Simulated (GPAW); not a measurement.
# Calculated records

### GaN: optical spectrum from first principles

It takes space group F-43m (No. 216, cubic). Conventional cell: a = 4.507 Å, b = 4.507 Å, c = 4.507 Å, α = 90.00°, β = 90.00°, γ = 90.00°. Ga has 4 N at 1.95 Å nearest. N has 4 Ga at 1.95 Å nearest. Farther neighbours and most contacts between anions are not listed.

```xyz
2
Lattice="0.0000 2.2535 2.2535 2.2535 0.0000 2.2535 2.2535 2.2535 0.0000" Properties=species:S:1:pos:R:3 pbc="T T T"
Ga    0.0000    0.0000    0.0000
N     1.1268    1.1268    1.1268
```

```
method                                                                                           : DFT, LDA, plane-wave PAW (GPAW data sets), scalar-relativistic, RPA, optical limit (and 2 further levels or steps)
program                                                                                          : GPAW 26.7.0
settings of one run                                                                              : response mesh 13×13×13, line width 0.15 eV, local field cutoff 50 eV, cutoff 500 eV, RPA kernel
cost                                                                                             : 3 runs, 40 s in all on 1 thread of Arm Neoverse V1, shared host (the runs of this entry)
notes                                                                                            : Excitons and phonon-assisted transitions are missing; LDA gaps are as a rule too small, which pulls the onset down and ε∞ up. Distinct maxima of Im ε, read by a parabola through the highest points, lie at 6.06 eV (7.5), 7.10 eV (8.0), 7.67 eV (7.1) and 9.05 eV (5.7).
electronic dielectric constant ε∞, mean over x, y and z (by symmetry where fewer were run) (RPA) : 5.89
main peak of Im epsilon, first axis                                                              : 7.10 eV
```

At this level (LDA, RPA) GaN has ε∞ = 5.89 and n = 2.46 at 1550 nm, and Im ε peaks at 7.1 eV. On the mesh the gap is 1.74 eV and the least direct gap 1.74 eV.

[Machine, clock and banner lines and Python warnings are left out of the logs.]

[Logs are printed without paths, hosts, clocks, repeated set-up lines and the standing remarks that a program may print on its own settings, such as how far it seeks lower states.]

[Hosts, paths, dates, database ids (printed as entryN), source tags and the programs' standing remarks are cut or masked in the printed files.]
